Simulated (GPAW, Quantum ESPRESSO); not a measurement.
Consider CoO (Fm-3m).

```
Co O
1.0
     2.13150    2.13150    4.26300
     4.26300    2.13150    2.13150
     2.13150    4.26300    2.13150
Co O
2 2
Direct
  0.00000 0.00000 0.00000
  0.50000 0.50000 0.50000
  0.25000 0.25000 0.25000
  0.75000 0.75000 0.75000
```

Absorber: atom 1, with 6 O at 2.13 Å (octahedral, site symmetry m-3m). Method: Quantum ESPRESSO XSpectra, PBE, excited-electron core hole (neutral cell), 16-atom cell with 6.0 Å between holes, 5×5×5 k points, dipole transitions, Lorentzian half width 0.67 eV up to 4 eV, rising linearly to 1.75 eV at 25 eV (not a setting of the program: the run's 0.4 eV curve was folded afterwards with a further Lorentzian).

Predict the near-edge structure at the Co K edge.

Main maxima up to 30 eV above the zero (height): 14.4 eV (2.50) and 29.2 eV (1.36). A K edge sees empty p states. The first eV above the zero hold little dipole weight, as the lowest empty bands are of d character; the main edge, of 4p character, rises through 0.6 near 8 eV above the zero. The total-energy difference is 7736.59 eV. One term is added: -27.88 eV, since the hole is spin-paired here and a spin-polarised one costs that much less in the free atom (computed apart). The photon energy is then 7708.70 eV. The tabulated edge of the element is 7709 eV. The functional leaves an error of a few eV in such absolute values.

The Co K spectrum (energy from the energy zero of the input (xe0, at the border of filled and empty states); intensity scaled to a mean of 1 over the first 20 eV; folded afterwards to Lorentzian half width 0.67 eV up to 4 eV, rising linearly to 1.75 eV at 25 eV; the points at xe0, where the cut of filled states can leave a spike, are interpolated):

```tsv
E (eV)	intensity
-2.00	0.05
-1.25	0.06
-0.50	0.07
0.25	0.09
1.00	0.12
1.75	0.15
2.50	0.14
3.25	0.17
4.00	0.23
4.75	0.33
5.50	0.46
6.25	0.53
7.00	0.58
7.75	0.62
8.50	0.70
9.25	0.96
10.00	1.28
10.75	1.42
11.50	1.46
12.25	1.54
13.00	1.79
13.75	2.24
14.50	2.49
15.25	2.23
16.00	1.79
16.75	1.42
17.50	1.19
18.25	1.07
19.00	0.99
19.75	0.93
20.50	0.91
21.25	0.89
22.00	0.87
22.75	0.87
23.50	0.87
24.25	0.85
25.00	0.86
25.75	0.90
26.50	0.99
27.25	1.11
28.00	1.25
28.75	1.34
29.50	1.35
30.25	1.28
31.00	1.15
31.75	1.01
```

The unit cell's mesh shows no gap over 0.35 eV. That is right for a metallic compound; for a small-gap or correlated insulator it would be the fault of the functional or of the assumed magnetic order, and the hole would be screened too well. Quadrupole 1s→3d transitions, which feed the pre-edge, are not in the dipole spectrum. The spins start antiferromagnetically in a simple order, which needn't be the measured one; gap and edge can depend on it. The holes are only 6.0 Å apart, so the shape is probably not converged with cell size; no larger cell was run here. Lifetime broadening is put in by hand, and intensities beyond about 20 eV depend on it and on the partial waves. The structure is a published determination, not relaxed.

Run times and hardware (CoO, cutoff 51 Ry), all on 4 MPI ranks of Intel Xeon 6975P-C (Granite Rapids), shared host:

| program | run | level | atoms | k-mesh | core hole | wall time |
| --- | --- | --- | --- | --- | --- | --- |
| Quantum ESPRESSO's pw.x | SCF | PBE, spin-polarised | 4 | 10×10×10 | – | 79 s |
| Quantum ESPRESSO's pw.x | SCF | PBE, spin-polarised | 16 | 5×5×5 | XCH | 4.4 min |
| Quantum ESPRESSO's xspectra.x | absorption spectrum | PBE | 16 | 5×5×5 | XCH | 2.7 min |

Each time is that of one step. Some steps read the files of earlier runs, which need not all be listed here.

[Banner, clock and machine lines of the logs are left out without a mark of their own.]

[Logs are printed without paths, hosts, clocks, repeated set-up lines and the standing remarks that a program may print on its own settings, such as how far it seeks lower states.]

[Hosts, paths, dates, database ids (printed as entryN), source tags and the programs' standing remarks are cut or masked in the printed files.]

[Lists of maxima count a maximum above −3 eV only where it reaches 4 % of the highest in the window and stands out from its surroundings by 2 % of it (1.5 % where it reaches 55 %); shoulders and weaker maxima are passed over, and of the rest the first, up to two pre-edge ones and the few strongest are named.]

[This study's Quantum ESPRESSO runs used version 7.5.]
